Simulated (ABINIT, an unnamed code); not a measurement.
**SnS2 (P6_3mc): changed settings of a GW run in ABINIT**

What do changed inputs do to GW on SnS2 (P6_3mc)?

Main program and level: ABINIT 10.8.3; PBEsol and many-body steps on it, plane waves.

Most raw output is cut from this account.

### Step 1. Starting point

The structure is hexagonal, space group P6_3mc (No. 186). The conventional cell has a = 3.676 Å, b = 3.676 Å, c = 12.339 Å, α = 90.00°, β = 90.00°, γ = 120.00°. Nearest to Sn lie 6 S at 2.58 Å. Nearest to S lie 3 Sn at 2.58 Å. Nearest to S lie 3 Sn at 2.58 Å. Farther neighbours and most contacts between anions are not listed.

The cell and positions are those that the Materials Project relaxed with its own functionals (PBE, PBE+U or r2SCAN), kept fixed. This is not the form that SnS2 usually takes at ambient conditions.

### Step 2. Screening, 3×3×1 mesh, 304 bands, screening to 141.5 eV

This step: ABINIT 10.8.3; RPA screening on PBEsol, plane waves, norm-conserving pseudopotentials.

The RPA dielectric matrix is built and inverted for each q.

run.abi reads:

```
acell 3*1.0 Angstrom
rprim 
  3.675846880480 -0.000000000020 0.000000000000
  -1.837923440222 3.183376778928 0.000000000000
  0.000000000000 0.000000000000 12.338948620000
ntypat 2
znucl 50 16
natom 6
typat 1 1 2 2 2 2
xred 
  0.333333333333 0.666666666667 0.625000000000
  0.666666666667 0.333333333333 0.125000000000
  0.666666666667 0.333333333333 0.743404120000
  0.333333333333 0.666666666667 0.243404120000
  0.000000000000 0.000000000000 0.006587810000
  0.000000000000 0.000000000000 0.506587810000
pp_dirpath "pseudos"
pseudos "Sn.upf, S.upf"
ecut 38
ngkpt 3 3 1
nshiftk 1
shiftk 0 0 0
kptopt 1
chksymbreak 0
istwfk *1
occopt 1
irdwfk 1
optdriver 3
nband 304
ecuteps 5.2
inclvkb 2
awtr 1
symchi 1
indata_prefix "in"
outdata_prefix "out"
tmpdata_prefix "tmp"
```

Started as:

```
$ OMP_NUM_THREADS=1 mpirun -n 8 abinit run.abi > log
```

Run time: 2.1 min. Hardware: 8 MPI ranks of Arm Neoverse N1, shared host; peak memory 2.8 GiB.

This step gave:

| Item | Value |
| --- | --- |
| ε∞ with local fields, on this mesh, along the program's q direction | 12.35 |
| the same without local fields | 13.94 |
| plasma frequency | 25.48 eV |
| plane waves in the screening matrix | 575 |

Local fields lower ε∞ by 11 %. On a Γ-centred mesh this coarse the value itself is usually too large, while a short band sum pulls it down.

### Step 3. Base

The self-energy is evaluated for the states that the input lists, and the levels follow from it, in one-shot runs by the linearised quasiparticle equation.

This step: G0W0 on PBEsol, plane waves, norm-conserving pseudopotentials.

Edit run.abi of step 2 so:

```diff
@@ -27,8 +27,17 @@
 irdwfk 1
-optdriver 3
+optdriver 4
 nband 304
+gwcalctyp 0
+ecutsigx 38
+symsigma 1
+nkptgw 2
+kptgw 
+  0.0000000000 0.0000000000 0.0000000000
+  0.3333333333 0.0000000000 0.0000000000
+bdgw 
+  32 36
+  33 36
 ecuteps 5.2
-inclvkb 2
-awtr 1
-symchi 1
+irdscr 1
+ppmodel 1
 indata_prefix "in"
```

It took 52 s on 8 MPI ranks; peak memory 2.5 GiB.

This step gave:

```
G0W0 gap on the points computed              : 2.991 eV
starting gap on the mesh                     : 1.901 eV
k of the valence top                         : 0, 0, 0
k of the conduction bottom                   : 0.3333, 0, 0
Z at the valence top                         : 0.763
Z at the conduction bottom                   : 0.79
least direct G0W0 gap on the computed points : 3.022 eV
```

The gap on the mesh goes from 1.90 eV to 2.99 eV, a correction of +1.09 eV.

### Step 4. Smaller part of the screening matrix

Edit run.abi of step 3 so:

```diff
@@ -39,3 +39,3 @@
   33 36
-ecuteps 5.2
+ecuteps 1.3
 irdscr 1
```

The job ended after 12 s (8 MPI ranks; peak memory 2.1 GiB; 94 s of CPU time).

This step gave:

```
G0W0 gap on the points computed              : 2.844 eV
starting gap on the mesh                     : 1.901 eV
k of the valence top                         : 0, 0, 0
k of the conduction bottom                   : 0.3333, 0, 0
Z at the valence top                         : 0.784
Z at the conduction bottom                   : 0.805
least direct G0W0 gap on the computed points : 2.87 eV
```

### Step 5. Side by side

Times are wall times on 8 MPI ranks of Arm Neoverse N1, shared host, good to a factor of about two. A run's time includes the screening step that it read.

```csv
run,mesh,bands,screening cutoff (eV),DFT gap (eV),gap on the mesh (eV),direct (eV),ε∞ used,time
base,3×3×1,304,141.5,1.901,2.991,3.022,12.35,3 min
smaller part of the screening matrix,3×3×1,304,35.4,1.901,2.844,2.870,12.35,2.3 min
```

### Step 6. Summary of results

| Property | Result |
| --- | --- |
| base | 2.991 eV |
| smaller part of the screening matrix | 2.844 eV |
| known limits | not at the basis limit; no spin-orbit coupling; coarse k mesh |

**Reading.** Smaller part of the screening matrix: −0.147 eV against base (keys changed: ecuteps). Bands and cutoff are finite, so the gap is not at the basis limit. The miss can reach some tenths of an eV and take either sign; the mesh is an error of its own. In the G0W0 runs levels were corrected at 2 k points alone, so a gap called «on the mesh» is the least over those, and an edge elsewhere would be missed. A denser mesh or path gives a starting gap of 1.32 eV: the GW mesh misses a band edge, so its gaps are not the fundamental one. The 3×3×1 mesh is coarse for this cell, which bears on the long-range parts of exchange and screening. The many-body steps are scalar-relativistic: spin-orbit coupling is not in them.

[Paths, hosts, dates, memory and timing lines, banners, echoed tables and standing remarks are left out of the program output.]

[Logs are printed without paths, hosts, clocks, repeated set-up lines and the standing remarks that a program may print on its own settings, such as how far it seeks lower states.]

[Runs of the session that timed out or met a known fault of the program may be left out.]

[Hosts, paths, dates, database ids (printed as entryN), source tags and the programs' standing remarks are cut or masked in the printed files.]

[G0W0 gaps are taken among the corrected bands and points alone; a level outside them can change the order at an edge.]

[Where the unnamed code stands beside ABINIT at settings called matched, ABINIT's density can come from a denser mesh and the files from another edition; pairs whose starting gaps differed by over 0.03 eV were left out, so agreement reads better than it is.]
